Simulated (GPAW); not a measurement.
# Cost against accuracy in the optics of AlN, part 2 of 2

Settings are changed, step by step, from a base run on AlN.

GPAW 26.7.0; DFT, PBE, plane-wave PAW (GPAW data sets), scalar-relativistic, RPA, optical limit.

So far, electronic dielectric constant ε∞, mean over x, y and z (by symmetry where fewer were run): step 2 (spectrum) 4.27.

### Step 6. Scissors of 2 eV

df.py reads:

```python
from gpaw.response.df import DielectricFunction

df = DielectricFunction('full.gpw', frequencies={'type': 'nonlinear', 'domega0': 0.03, 'omega2': 8},
                        ecut=50,
                        eta=0.15,
                        nbands=17,
                        eshift=2.0,
                        txt='df.txt')
for direction in ['x']:
    df.get_dielectric_function(xc='RPA', direction=direction, filename=f'df_{direction}.csv')
```

Started as:

```
> OMP_NUM_THREADS=1 python df.py
```

Numbers of over 12 decimals in the logs are rounded to 6 here.

What it wrote:

```text
Using integrator: PointIntegrator
NonLinearFrequencyDescriptor(from 0.000 to 50.622 eV, 467 points)
Nonperiodic BCs:  [False False False]
Using integrator: PointIntegrator
NonLinearFrequencyDescriptor(from 0.000 to 50.622 eV, 467 points)
Nonperiodic BCs:  [False False False]

Calculating chi0 body with:
    Ground state adapter containing:
    Number of spins: 1
    Number of kpoints: 2744
    Number of irreducible kpoints: 104
    Number of completely occupied states: 4
    Number of partially occupied states: 4

    Linear response parametrization:
    q_c: [0.0, 0.0, 0.0]
[...]
Calculating chi0 optical extensions with:
    Ground state adapter containing:
    Number of spins: 1
    Number of kpoints: 2744
    Number of irreducible kpoints: 104
    Number of completely occupied states: 4
    Number of partially occupied states: 4

    Linear response parametrization:
    Number of frequency points: 467
    Planewave cutoff: 50.0
    Number of bands: 17
    Number of planewaves: 15
    Broadening (eta): 0.15
Integrating chi0 head and wings.

Symmetries of q_c:
    Direct symmetries (Uq -> q): 24
    Indirect symmetries (TUq -> q): 24
In total 48 allowed symmetries.

104 groups of equivalent kpoints. 96.209913% reduction.

Integral kind: spectral function wings
```

The job ended after 2.7 s (1 thread of Intel Xeon Platinum 8559C (Emerald Rapids), shared host; peak memory 0.2 GiB).

This step gave:

- electronic dielectric constant ε∞, mean over x, y and z (by symmetry where fewer were run): 3.795
- main peak of Im epsilon, first axis: 9.286 eV

The runs together. Table of Im ε by photon energy; read off at these points:

```
photon energy (eV)  base run  scissors of 2 eV
             0.000         0                 0
             0.250   0.00336           0.00190
             0.500   0.00676           0.00382
             0.750    0.0103           0.00577
             1.000    0.0139           0.00778
             1.250    0.0178           0.00986
             1.500    0.0220            0.0120
             1.750    0.0265            0.0143
             2.000    0.0316            0.0168
             2.250    0.0373            0.0194
             2.500    0.0438            0.0222
             2.750    0.0515            0.0253
             3.000    0.0607            0.0287
             3.250    0.0721            0.0326
             3.500    0.0870            0.0369
             3.750     0.107            0.0418
             4.000     0.139            0.0476
             4.250     0.203            0.0544
             4.500     0.378            0.0626
             4.750     0.560            0.0727
             5.000      1.02            0.0857
             5.250      1.11             0.103
             5.500      1.67             0.129
             5.750      2.71             0.175
             6.000      2.66             0.301
             6.250      3.69             0.445
             6.500      3.67             0.933
             6.750      4.75              1.05
             7.000      5.43              1.47
             7.250      5.42              2.28
             7.500      6.56              2.67
             7.670      7.40              2.91
             7.750      7.25              3.30
             8.000      6.49              3.82
             8.250      6.64              4.46
             8.392      7.22              4.80
             8.500      6.89              5.13
             8.750      4.99              5.41
             9.000      3.63              6.09
             9.250      2.56              7.32
             9.284      2.52              7.41
             9.500      2.88              6.59
             9.750      3.39              6.74
            10.000      3.83              7.17
            10.250      4.49              5.63
            10.500      4.28              4.12
            10.750      3.45              2.86
            11.000      3.61              2.68
            11.250      3.98              3.37
            11.403      4.56              3.40
            11.500      4.52              3.57
            11.750      4.39              4.36
            12.000      3.69              4.48
            12.250      3.90              3.73
            12.500      3.86              3.59
            12.750      4.17              3.65
            13.000      4.57              4.56
            13.250      4.39              4.48
            13.500      4.46              3.83
            13.599      4.58              3.68
            13.750      4.10              3.87
```

ε∞ goes from 4.27 to 3.79 and the main peak goes from 7.69 to 9.29 eV, at about the same cost.

### Step 7. The ladder

Times are for 1 thread of Intel Xeon Platinum 8559C (Emerald Rapids), shared host. The series side by side:

```
no.                 run  electronic dielectric constant ε∞, mean over x, y and z (by symmetry where fewer were run)  main peak of Im epsilon, first axis (eV)   time  memory (GiB)
  1            scissors                                                                                       4.271                                     7.688  2.7 s           0.2
  2  scissors of 0.8 eV                                                                                       4.136                                     8.087  2.7 s           0.2
  3  scissors of 1.2 eV                                                                                       4.012                                     8.493  2.7 s           0.2
  4  scissors of 1.6 eV                                                                                       3.899                                     8.888  2.7 s           0.2
  5    scissors of 2 eV                                                                                       3.795                                     9.286  2.7 s           0.2
```

### Step 8. Outcome

```json
{"electronic dielectric constant ε∞, mean over x, y and z (by symmetry where fewer were run) (RPA)": "4.27", "main peak of Im epsilon, first axis": "7.69 eV"}
```

**Reading.** ε∞ moves most in “scissors of 2 eV” (-11 %), “scissors of 1.6 eV” (-9 %) and “scissors of 1.2 eV” (-6 %). Local fields change the static value along x from 4.55 to 4.27 (-6 %). Across the runs of step 7 the electronic dielectric constant ε∞, mean over x, y and z (by symmetry where fewer were run) runs from 3.79 (scissors of 2 eV) to 4.27 (scissors). Excitons and phonon-assisted transitions are missing. The sum runs over mesh points, so small or evenly spaced maxima can still be ripples of the mesh.

[Machine, clock and banner lines and Python warnings are left out of the logs.]

[Logs are printed without paths, hosts, clocks, repeated set-up lines and the standing remarks that a program may print on its own settings, such as how far it seeks lower states.]

[Hosts, paths, dates, database ids (printed as entryN), source tags and the programs' standing remarks are cut or masked in the printed files.]
